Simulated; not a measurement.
# What other settings do to the phonons of PbS (Galena, Fm-3m)

Aim: a phonon run on PbS (Galena, Fm-3m) at the usual settings, then tests of other inputs against it.

Method: DFT LDA, scalar-relativistic, plane waves, PAW; PAW set soft_1.

The database entry behind the starting cell differs from later determinations by our own check (about 0.1 % short), so it need not match the best structure at ambient conditions.

### 1. The starting structure

Symmetry: Fm-3m, No. 225, cubic system. The conventional cell has a = 5.846 Å, b = 5.846 Å, c = 5.846 Å, α = 90.00°, β = 90.00°, γ = 90.00°. Nearest to Pb lie 6 S at 2.92 Å. Nearest to S lie 6 Pb at 2.92 Å. Farther neighbours and most contacts between anions are not listed.

Coordinates:

```cif
data_structure
_symmetry_space_group_name_H-M 'Fm-3m'
_symmetry_Int_Tables_number 225
_cell_length_a 5.8463
_cell_length_b 5.8463
_cell_length_c 5.8463
_cell_angle_alpha 90.000
_cell_angle_beta 90.000
_cell_angle_gamma 90.000
_cell_volume 199.82
loop_
_atom_site_label
_atom_site_type_symbol
_atom_site_symmetry_multiplicity
_atom_site_Wyckoff_symbol
_atom_site_fract_x
_atom_site_fract_y
_atom_site_fract_z
_atom_site_occupancy
Pb1 Pb 4 a 0.00000 0.00000 0.00000 1
S1 S 4 b 0.50000 0.00000 0.00000 1
```

### 2. Zone-centre response

The cell comes from relaxations at this level that are not shown. The zone centre comes first: it holds the modes that light can see, as far as symmetry allows. No field response is asked.

File input.yaml:

```yaml
crystal:
  lattice:
    - [0.0, 2.9231464738, 2.9231464738]
    - [2.9231464738, 0.0, 2.9231464738]
    - [2.9231464738, 2.9231464738, 0.0]
  atoms:
    - { symbol: Pb, position: [0.0, 0.0, 0.0] }
    - { symbol: S, position: [0.5, 0.5, 0.5] }
kpoints:
  mp_grid: { grid: [12, 12, 12] }
hamiltonian:
  xc: lda
  pseudopotentials: { kind: paw, paw: { folder: soft_1 }, xc_functional: pbe }
scf:
  occupations: { method: gaussian, width: 0.01 }
output:
  eigenvalues: true
phonons:
  method: dfpt
```

Command:

```bash
dft run input.yaml --threads 4 --pin off --max-ram 10240MiB --backend cpu --events-out ev --progress --plain --runs-dir out
```

Numbers of over 12 decimals in the logs are rounded to 6 here.

The log of the run:

```text
Engine: dft, x86_64-unknown-linux-gnu
Pseudopotentials: kind: paw
Pseudopotential: Pb, paw, valence charge 14, recommended cutoff 420 eV (normal), soft_1/Pb.paw
Pseudopotential: S, paw, valence charge 6, recommended cutoff 420 eV (normal), soft_1/S.paw
Functional definition: SPW92
  exchange = slater_x
  correlation = pw_c
Crystal: 2 atoms, lattice volume = 49.955 Å³
Basis set: ecut = 420 eV, 941 PW (Γ), exchange–correlation on 60×60×60 points (8 copies of the dense FFT grid, shifted against one another)
Bands: 14, of which v1, the nominal top of the filled ones, is band 10 counted from 1 (9 counted from 0)
Symmetry: 48 space group operations
k-points: 163 of 1728 (irreducible under 8 space group operations, time reversal used)
Non-local potential: Pb, projectors of the file, l = 0: 2, l = 1: 2, l = 2: 2, l = 3: 1
Non-local potential: S, projectors of the file, l = 0: 2, l = 1: 2, l = 2: 1
PAW form: soft (Blöchl's): semilocal exchange-correlation on the pseudo side does not see the compensation charge
PAW frozen core: Pb, regenerated for the run's functional, and the local potential with it (the file was generated under x = pbe(κ = 0.804, μ = 0.219515), c = pbe(β = 0.066725))
PAW frozen core: S, regenerated for the run's functional, and the local potential with it (the file was generated under x = pbe(κ = 0.804, μ = 0.219515), c = pbe(β = 0.066725))
PAW one-centre angular grid: Pb, 590 points (default); XC on 64 Gauss nodes
PAW one-centre angular grid: S, 110 points (default); XC on 64 Gauss nodes
Initial density: superposition of atomic densities (chi_scale 0.1, normalization cell, long waves kept (reshape's long-wave potential 0.00 eV rms))
Initial wavefunctions: pseudopotential atomic-orbital guess
Functional: x = slater, c = lda
SCF iter   1: F=—  HF=-12474.979100 eV  |F-HF|=—  |Δ(HF+E_count)|=         —  Δρ=2.79e-2  dr2=8.29e-1  ethr=3.10e-3  ⟨swp⟩=7.3  Hψ=15261  notcnv=0
preconditioner: auto → none  [insulator: Δε(μ)=0.436 eV  Ē_g=15.343 eV  σ=0.010 eV  W_gap=1.00  n_scr=14 (ndim 8)  ℏωp=23.5 eV  f_vac=0.000  D(μ)=0.00/eV (n_scr^D=0)  ε∞_Penn≈3.3]
SCF iter   2: F=—  HF=-12474.775972 eV  |F-HF|=—  |Δ(HF+E_count)|=   2.03e-1  Δρ=1.15e-2  dr2=1.23e-1  ethr=3.10e-3  ⟨swp⟩=2.1  Hψ=4207  notcnv=0
SCF iter   3: F=—  HF=-12474.742805 eV  |F-HF|=—  |Δ(HF+E_count)|=   3.32e-2  Δρ=1.72e-3  dr2=1.09e-3  ethr=6.17e-4  ⟨swp⟩=2.8  Hψ=3507  notcnv=0
SCF iter   4: F=—  HF=-12474.742635 eV  |F-HF|=—  |Δ(HF+E_count)|=   1.70e-4  Δρ=4.27e-4  dr2=5.42e-5  ethr=5.45e-6  ⟨swp⟩=2.7  Hψ=5798  notcnv=0
SCF iter   5: F=—  HF=-12474.742619 eV  |F-HF|=—  |Δ(HF+E_count)|=   1.59e-5  Δρ=9.35e-5  dr2=1.23e-6  ethr=2.71e-7  ⟨swp⟩=2.2  Hψ=3760  notcnv=0
SCF iter   6: F=—  HF=-12474.742619 eV  |F-HF|=—  |Δ(HF+E_count)|=   3.01e-7  Δρ=6.34e-6  dr2=3.50e-8  ethr=6.17e-9  ⟨swp⟩=2.1  Hψ=2958  notcnv=0
SCF iter   7: F=—  HF=-12474.742619 eV  |F-HF|=—  |Δ(HF+E_count)|=   1.65e-8  Δρ=7.19e-7  dr2=1.32e-10  ethr=1.75e-10  ⟨swp⟩=2.1  Hψ=3906  notcnv=0
SCF iter   8: F=-12474.742619 eV  HF=-12474.742619 eV  |F-HF|=3.64e-12  |Δ(HF+E_count)|=  2.18e-11  Δρ=1.07e-7  dr2=6.63e-12  ethr=1.00e-12  ⟨swp⟩=7.6  Hψ=12146  notcnv=0
SCF 1 converged in 8 iterations: F = -12474.742619 eV  dr2 = 6.63e-12
  greatest PAW one-centre occupation: 0.982 electrons in one spin orbital (limit 2), on the Pb atom at site 0 (counted from 0), in its partial waves of l = 2
DFPT response loops at Γ: preconditioner auto → none (the input reference at scf.mixing.eps_inf says where Resta's filter doesn't serve); β = 0.50; Broyden in place of MSR1
SCF converged after 8 iterations
Free energy (F): -12474.742619 eV
Harris-Foulkes:  -12474.742619 eV  (|F-HF|=3.64e-12)
Internal energy: -12474.742619 eV  (E = F + TS)
E sigma→0 (E₀):  -12474.742619 eV
Fermi energy:    9.020208 eV
--- Per-component energies (eV) ---
  E_band       = -47.220712
  E_kinetic    = 398.736676
  E_local      = -1161.230130  (includes V_loc(G=0)·N_el)
  E_nonlocal   = 344.926004
  E_hartree    = 435.650053
  E_xc         = -293.763793
  E_vxc        = -223.146055  (∫ρ·V_xc dr)
  E_paw        = -10663.724114  (= ΣΔE_a)
  E_vpaw       = -277.807382  (= ΣTr[D̂ρ^β])
  E_aug_tail   = -0.000007  (compensation charges beyond the density's cutoff)
  E_ewald      = -1535.412882
  E_core_change = 0.075574  (= ΣΔE_core)
  E_smearing   = -0.000000  (= −TS)
  E_closure    = 0.000000  (closes the sum)
  Σ components = -12474.742619   (vs F -12474.742619, Δ=0.00e0)
--- Band table (eV; the first three rows and the last of 163) ---
  k-point 0: bands = [... 6 lower, 2.8977, 6.5880, 6.5880, 6.5880, 14.1541, 14.1541, 14.1541, 15.4778]
  k-point 1: bands = [... 6 lower, 2.6502, 6.6089, 6.6089, 6.7769, 13.4290, 13.7115, 13.7115, 15.4758]
  k-point 2: bands = [... 6 lower, 2.0431, 6.6706, 6.6706, 7.2108, 12.2474, 12.8665, 12.8665, 15.4276]
  k-point 162: bands = [... 6 lower, 0.7003, 4.1554, 4.1554, 7.8581, 10.9790, 13.5209, 13.5209, 17.0726]
--- Phonons (Γ-DFPT): 2 representative perturbations + reference, on 163 of 1728 k-points (Σ response iterations 6) ---
  k mesh reduced under 8 symmetry operations, with k and −k counted as one. Each operation leaves every solved perturbation unchanged. A smaller set is not used because it would not reduce the number of displacements times k-points to solve
  ASR residual: 1.637e-4 → 0.000e0 eV/Å²; symmetrization residual: 8.465e-6 eV/Å²
  ASR residual per site (eV/Å²): 1.64e-4 2.03e-5
  Γ frequencies (cm⁻¹): 0.00 0.00 0.00 62.00 62.00 62.00
  non-analytic LO–TO correction: not included (Born effective charges unavailable; polar crystals: no LO–TO splitting at Γ)
```

Run time: 7.9 s. Hardware: 4 threads of Intel Xeon Platinum 8488C (Sapphire Rapids), shared host; peak memory 0.69 GiB; 27 s of CPU time.

This step gave:

```yaml
volume_per_atom: 24.98 Å³
gap_on_the_k_mesh: 0.07218 eV
sum_rule_residual_before_enforcement: 1.64e-4 eV/Å²
point_group: m-3m
highest_optical_mode_at_the_zone_centre_no_lo_to_term: 62 cm⁻¹
lowest_optical_zone_centre_mode: 62 cm⁻¹
```

Without the LO-TO term. Patterns of degenerate modes are one choice out of their space. Modes at Γ, with each element's share of the kinetic energy:

| mode | frequency (cm⁻¹) | symmetry | Pb % | S % |
| --- | --- | --- | --- | --- |
| 1 | 0.0 | acoustic | 87 | 13 |
| 2 | 0.0 | acoustic | 87 | 13 |
| 3 | 0.0 | acoustic | 87 | 13 |
| 4 | 62.0 | T1u | 13 | 87 |
| 5 | 62.0 | T1u | 13 | 87 |
| 6 | 62.0 | T1u | 13 | 87 |

Displacements in mode 5 (62.0 cm⁻¹), the largest set to 1:
```
Pb1  0.00 -0.15  0.00
S2   0.00  1.00  0.00
```

Before it was imposed, the acoustic sum rule was missed by 1.6e-4 eV/Å². Small misses are needed for a sound result but don't prove that mesh and cutoff are converged. The lowest optical mode is real, 62.0 cm⁻¹.

### 3. The dispersion

Stability and thermal properties need the whole zone. Linear response on a 4×4×4 q mesh gives force constants as far as a supercell of that size would.

Edit input.yaml of step 2 so:

```diff
@@ -19 +19,8 @@
   method: dfpt
+  qmesh: [4, 4, 4]
+  temperatures: { t_max: 1000, t_step: 50 }
+  qpath:
+    path:
+      - [[0.0, 0.0, 0.0], [0.5, 0.0, 0.5], [0.625, 0.25, 0.625]]
+      - [[0.375, 0.375, 0.75], [0.0, 0.0, 0.0], [0.5, 0.5, 0.5], [0.5, 0.25, 0.75], [0.5, 0.0, 0.5]]
+    npoints: 10
```

The log of the run:

```text
[...]
Crystal: 2 atoms, lattice volume = 49.955 Å³
Basis set: ecut = 420 eV, 941 PW (Γ), exchange–correlation on 60×60×60 points (8 copies of the dense FFT grid, shifted against one another)
Bands: 14, of which v1, the nominal top of the filled ones, is band 10 counted from 1 (9 counted from 0)
Symmetry: 48 space group operations
k-points: 72 of 1728
[...]
SCF iter   1: F=—  HF=-12474.979164 eV  |F-HF|=—  |Δ(HF+E_count)|=         —  Δρ=2.79e-2  dr2=8.28e-1  ethr=3.10e-3  ⟨swp⟩=7.2  Hψ=6668  notcnv=0
[...]
SCF iter   8: F=-12474.742619 eV  HF=-12474.742619 eV  |F-HF|=1.27e-11  |Δ(HF+E_count)|=  1.00e-10  Δρ=1.09e-7  dr2=7.21e-12  ethr=1.00e-12  ⟨swp⟩=7.6  Hψ=5331  notcnv=0
SCF 1 converged in 8 iterations: F = -12474.742619 eV  dr2 = 7.21e-12
[...]
iter 1 solved again at ethr=2.64e-7 eV; its pass at ethr=3.10e-3 eV (dr2=5.27e-5 eV) is discarded
SCF iter   1: F=—  HF=-12474.742619 eV  |F-HF|=—  |Δ(HF+E_count)|=         —  Δρ=1.18e-6  dr2=3.42e-10  ethr=2.64e-7  ⟨swp⟩=4.2  Hψ=10217  notcnv=0
eigensolver tolerance schedule: the retry pair's looser diagonalisation over-reported the residual by 154298.30 of it (diagonalisation noise at an unbounded share of the residual, at the tolerance the schedule requests for it); recorded, not acted on — ethr = c·dr2/N_el stays at c = 1.0e-1
[...]
SCF iter   2: F=—  HF=-12474.742619 eV  |F-HF|=—  |Δ(HF+E_count)|=   4.21e-7  Δρ=7.01e-7  dr2=1.72e-10  ethr=1.71e-12  ⟨swp⟩=4.3  Hψ=2620  notcnv=0
[...]
SCF iter   8: F=-12474.742619 eV  HF=-12474.742619 eV  |F-HF|=1.82e-12  |Δ(HF+E_count)|=  1.82e-12  Δρ=3.00e-9  dr2=3.11e-15  ethr=1.00e-12  ⟨swp⟩=1.1  Hψ=2345  notcnv=0
SCF 2 converged in 8 iterations: F = -12474.742619 eV  dr2 = 3.11e-15
k-points: 163 of 1728 (irreducible under 8 space group operations, time reversal used)
[...]
SCF iter   3: F=-12474.742619 eV  HF=-12474.742619 eV  |F-HF|=2.91e-11  |Δ(HF+E_count)|=  1.13e-10  Δρ=4.88e-7  dr2=5.58e-11  ethr=1.00e-12  ⟨swp⟩=5.8  Hψ=11754  notcnv=0
SCF 3 converged in 3 iterations: F = -12474.742619 eV  dr2 = 5.58e-11
NSCF: frozen V_eff on 47 k-points
[...]
── the response to a field inside a basis, on 14×14×14 k-points: an SCF that follows is theirs, and a resumed run solves both again ──
Bands: 11, of which v1, the nominal top of the filled ones, is band 10 counted from 1 (9 counted from 0)
k-points: 280
[...]
Eigensolver: Dense (280 Hₖ)
SCF iter   1: F=—  HF=-12474.741222 eV  |F-HF|=—  |Δ(HF+E_count)|=         —  Δρ=9.77e-5  dr2=8.07e-7  ethr=1.00e-1
[...]
SCF iter   3: F=-12474.741222 eV  HF=-12474.741222 eV  |F-HF|=4.81e-9  |Δ(HF+E_count)|=   3.30e-8  Δρ=8.24e-6  dr2=8.94e-9  ethr=9.33e-10
SCF 1 converged in 3 iterations: F = -12474.741222 eV  dr2 = 8.94e-9
[...]
WARN: eigensolver did not converge in 10 slots of this pass, the one above among them; of largest residual over every band (k=1): 1 band(s) unlocked (lowest unlocked band 13, counted from 0; max residual 7.18e-4 eV among the unlocked bands, 7.18e-4 eV over every band); of lowest unlocked band (k=1): band 13
[...]
DFPT response loops at q = (0, 0, 0.25) (fractional): preconditioner auto → Resta (q_TF=auto, 2.342 Å⁻¹)  ε∞=28.8 (no band partly filled); β = 1.00, the filter's whole step (`scf.mixing.beta` (0.50) is not read by the response loops at its default; to damp them type it under 1.00, their step now; it binds the ground state too); Broyden in place of MSR1
[...]
SCF converged after 8 iterations
Free energy (F): -12474.742619 eV
[...]
Internal energy: -12474.742619 eV  (E = F + TS)
E sigma→0 (E₀):  -12474.742619 eV
Fermi energy:    9.020208 eV
[...]
--- Band table (eV; the first three rows and the last of 72) ---
  k-point 0: bands = [... 6 lower, 2.8977, 6.5880, 6.5880, 6.5880, 14.1541, 14.1541, 14.1541, 15.4778]
  k-point 1: bands = [... 6 lower, 2.6502, 6.6089, 6.6089, 6.7769, 13.4290, 13.7115, 13.7115, 15.4758]
  k-point 2: bands = [... 6 lower, 2.0431, 6.6706, 6.6706, 7.2108, 12.2474, 12.8665, 12.8665, 15.4276]
  k-point 71: bands = [... 6 lower, 0.7003, 4.1554, 4.1554, 7.8581, 10.9790, 13.5209, 13.5209, 17.0726]
--- Phonons (Γ-DFPT): 2 representative perturbations + reference (Σ response iterations 6) ---
  ASR residual: 1.681e-4 → 0.000e0 eV/Å²; symmetrization residual: 7.319e-6 eV/Å²
  ASR residual per site (eV/Å²): 1.68e-4 2.79e-5
  Γ frequencies (cm⁻¹): 0.00 0.00 0.00 62.00 62.00 62.00
  Unit cell's response to a homogeneous field: 3 representative field directions (Σ response iterations 15)
  ε∞ (high-frequency dielectric tensor):
       25.860842     0.000000    -0.000000
        0.000000    25.860842     0.000000
       -0.000000     0.000000    25.860842
  ε⁰ (static dielectric tensor): not given — the deck does not say what the cell's rigid motions are, and on a molecule in a box or a wire the rigid rotations would enter the sum over the modes at Γ. For a crystal or a slab, whose only rigid motions are the translations, set phonons.rigid_motions: translations.
  Born effective charges Z* (e; rows j = field, columns β = displacement):
    site 0:
         4.42101    0.00000   -0.00000
        -0.00000    4.42101   -0.00000
        -0.00000    0.00000    4.42101
    site 1:
        -4.42101   -0.00000    0.00000
         0.00000   -4.42101    0.00000
         0.00000   -0.00000   -4.42101
  Z* charge neutrality: 5.142e-3 e pre-enforcement
  solved inside a basis spanned on the 12×12×12 k-mesh, on 14×14×14 k-points transformed towards the longest dipole: ε∞ is read to err by 9.6e-2, Z* by 1.8e-2 e; Z* is corrected for what the basis lacks
  optical modes at Γ without the LO–TO term, one row a degenerate level:
      ω (cm⁻¹)  modes    IR ((D/Å)²/amu)
         62.00      3            48.7240
  optical modes at Γ + LO–TO along q̂ = [1.0000, 0.0000, 0.0000]:
      ω (cm⁻¹)  modes    IR ((D/Å)²/amu)
         62.00      2            32.4827
        175.09      1            16.2413
  optical modes at Γ + LO–TO along q̂ = [0.0000, 1.0000, 0.0000]:
      ω (cm⁻¹)  modes    IR ((D/Å)²/amu)
         62.00      2            32.4827
        175.09      1            16.2413
  optical modes at Γ + LO–TO along q̂ = [0.0000, 0.0000, 1.0000]:
      ω (cm⁻¹)  modes    IR ((D/Å)²/amu)
         62.00      2            32.4827
        175.09      1            16.2413
--- Phonons (arbitrary-q DFPT): 8 irreducible q on the 4×4×4 mesh ---
  q = [0.0000, 0.0000, 0.0000] (star 1, of the zone-centre solve; hermiticity 3.73e-5, symmetrization 1.86e-11): -0.00 -0.00 0.00 62.00 62.00 62.00
  q = [0.0000, 0.0000, 0.2500] (star 8, 2 solved perturbations on 936 of 1728 k-point pairs; hermiticity 1.58e-6, symmetrization 1.11e-12): 40.91 40.91 74.41 172.62 172.62 235.18
[...]
q = [0.0000, 0.2500, 0.2500] (star 6, 4 solved perturbations in 1608 linear systems a pass and spin channel, the states on 510 of 1728 k-point pairs; hermiticity 1.57e-6, symmetrization 2.29e-13): 33.62 33.62 83.66 112.58 112.58 215.88
[...]
sum rule: each row above includes the acoustic sum rule's correction from the zone centre's row sums; it moved no ω² by more than (0.49 cm⁻¹)²
  mesh force constants: q→R imaginary residual 1.29e-18; ASR residual 1.681e-4 → 0.000e0 eV/Å²; symmetrization residual 1.332e-15 eV/Å²
  interpolated dispersion: 63 rows × 6 modes
  density of states and harmonic sums: on the 20×20×20 q-mesh, interpolated from the force constants of a 4×4×4 supercell (with the dipole–dipole term)
  largest difference from the sums on the solved wave vectors: F 9.41e-3 eV, S 1.34e-5 and C_V 4.00e-6 eV/K
  zero-point energy: 0.043762 eV/cell   skipped modes (ω ≤ 0): 3   left out of the sums: 6.25e-5 of the cell's modes: C_V's classical limit lies that fraction below 3 k_B per atom; for a crystal, a wire or a layer, F and S can be off by more, and a phonons.interpolated_qmesh denser along its periods is the remedy for the sampling
```

Wall time 3.1 min (4 threads); peak memory 3 GiB; 12 min of CPU time.

Numbers from this step:

```yaml
sum_rule_residual_before_enforcement: 1.68e-4 eV/Å²
lowest_frequency_on_the_path: 0 cm⁻¹
highest_frequency_on_the_path_or_at_a_solved_wavevector: 243.4 cm⁻¹
mean_frequency: 117.7 cm⁻¹
debye_temperature_second_moment: 249 K
logarithmic_mean_frequency: 99 cm⁻¹
lowest_mode_on_the_q_mesh_acoustic_modes_at_gamma_apart: 33.62 cm⁻¹
zero_point_energy_per_atom: 21.88 meV
heat_capacity_at_300_k: 24.11 J/(mol atoms K)
vibrational_entropy_at_300_k: 43.94 J/(mol atoms K)
```

Frequencies (cm⁻¹) solved at each irreducible wavevector; negative means imaginary. Frequencies by wavevector, by row:

| q in reciprocal lattice units | star | mode 1 | mode 2 | mode 3 | mode 4 | mode 5 | mode 6 |
| --- | --- | --- | --- | --- | --- | --- | --- |
| 0 0 0 | 1 | 0 | 0 | 0 | 62 | 62 | 62 |
| 0 0 0.25 | 8 | 40.9 | 40.9 | 74.4 | 172.6 | 172.6 | 235.2 |
| 0 0 -0.5 | 4 | 55.9 | 55.9 | 108.8 | 204.3 | 204.3 | 238.1 |
| 0 0.25 0.25 | 6 | 33.6 | 33.6 | 83.7 | 112.6 | 112.6 | 215.9 |
| 0 0.25 -0.5 | 24 | 49.7 | 55.2 | 83.9 | 168.6 | 169.5 | 206.2 |
| 0 0.25 -0.25 | 12 | 48.8 | 53.3 | 95.8 | 127 | 196.7 | 227.7 |
| 0 -0.5 -0.5 | 3 | 41.4 | 41.4 | 61.7 | 87.5 | 109.1 | 109.1 |
| 0.25 -0.5 -0.25 | 6 | 56.4 | 56.4 | 74.3 | 123.7 | 123.7 | 208.1 |

Symmetry leaves 8 wavevectors to solve. The lowest mode among them, the acoustic zeros apart, lies at q = (0, 0.25, 0.25) and is real, 33.6 cm⁻¹.

[end of part 1 of 3]

[Logs are printed without paths, hosts, clocks, repeated set-up lines and the standing remarks that a program may print on its own settings, such as how far it seeks lower states.]

[Hosts, paths, dates, database ids (printed as entryN), source tags and the programs' standing remarks are cut or masked in the printed files.]
